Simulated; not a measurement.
# Reading EPR parameters

A crystal has the composition Rb2MF6, where M is a 3d element. A calculation (PBE+U, spin-orbit coupling in second variation) gives:

```
S                    : 3/2
g                    : 1.9945 (isotropic)
moment in its sphere : 2.35 μB
```

**Question.** Which ion is it, and why?

The crystal is Rb2MnF6, space group Fm-3m. The spin sits on Mn, with 6 F at 1.73 Å round it. With the usual charges of the other elements M must be +4. High-spin ions of that charge with S = 3/2 are d3 and d7, Mn and Cu; the sign of the g shift picks Mn⁴⁺ d³. Low-spin ions are left aside. The shift is negative: in a shell less than half full the orbital moment opposes the spin.

Cost of the run (SCF, magnetic anisotropy and fields at the nuclei, PBE+U, spin-polarised, Rb2MnF6, 9 atoms, k-mesh 4×4×4, cutoff 420 eV): 48 s of wall time on 2 threads of Intel Xeon Platinum 8488C (Sapphire Rapids), shared host.

[Logs are printed without paths, hosts, clocks, repeated set-up lines and the standing remarks that a program may print on its own settings, such as how far it seeks lower states.]

[Hosts, paths, dates, database ids (printed as entryN), source tags and the programs' standing remarks are cut or masked in the printed files.]
